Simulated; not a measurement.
Records of electronic-structure calculations.

```xyz
3
Lattice="4.915 0.000 0.000 -2.457 4.256 0.000 0.000 0.000 2.882" Properties=species:S:1:pos:R:3 pbc="T T T" subject="Li (P6/mmm, 3 atoms in the cell): phonons and vibrational spectra" method="DFT PBEsol+D4, scalar-relativistic, plane waves, PAW" program="unnamed code" settings_of_one_run="cutoff 420 eV, 10×10×16 k-mesh, 2×2×4 q-mesh, Methfessel-Paxton occupations, smearing width 0.15 eV" cost="4 runs, 3.7 min in all on 4 threads of Arm Neoverse N1, shared host (the runs of this entry)" notes="This is not the structure that Li takes at ambient pressure and room temperature (bcc); it is a model or a phase of other conditions. The program’s warnings: vibrations at or below zero. With no gap, or one that is small against the smearing, the frequencies hang on the k mesh and the smearing, most of all near Kohn anomalies. In the phonons the program treats the change of the C6 weights of the dispersion term with coordination only in part. These are harmonic frequencies at zero temperature: anharmonic shifts, linewidths and thermal expansion are left out." space_group_after_relaxation_within_0p01_a="P6/mmm" volume_per_atom="20.1 Å³" electronic_character="no gap on this mesh" highest_optical_mode_at_the_zone_centre_no_lo_to_term="309 cm⁻¹" lowest_optical_zone_centre_mode="-101 cm⁻¹" lowest_mode_on_the_q_mesh_acoustic_modes_at_gamma_apart="-101 cm⁻¹" highest_frequency_on_the_path_or_at_a_solved_wavevector="358 cm⁻¹" imaginary_modes_on_the_2x2x4_q_mesh="yes"
Li    0.000    0.000    0.000
Li    2.457    1.419    1.441
Li    0.000    2.838    1.441
```

[Logs are printed without paths, hosts, clocks, repeated set-up lines and the standing remarks that a program may print on its own settings, such as how far it seeks lower states.]

[Hosts, paths, dates, database ids (printed as entryN), source tags and the programs' standing remarks are cut or masked in the printed files.]
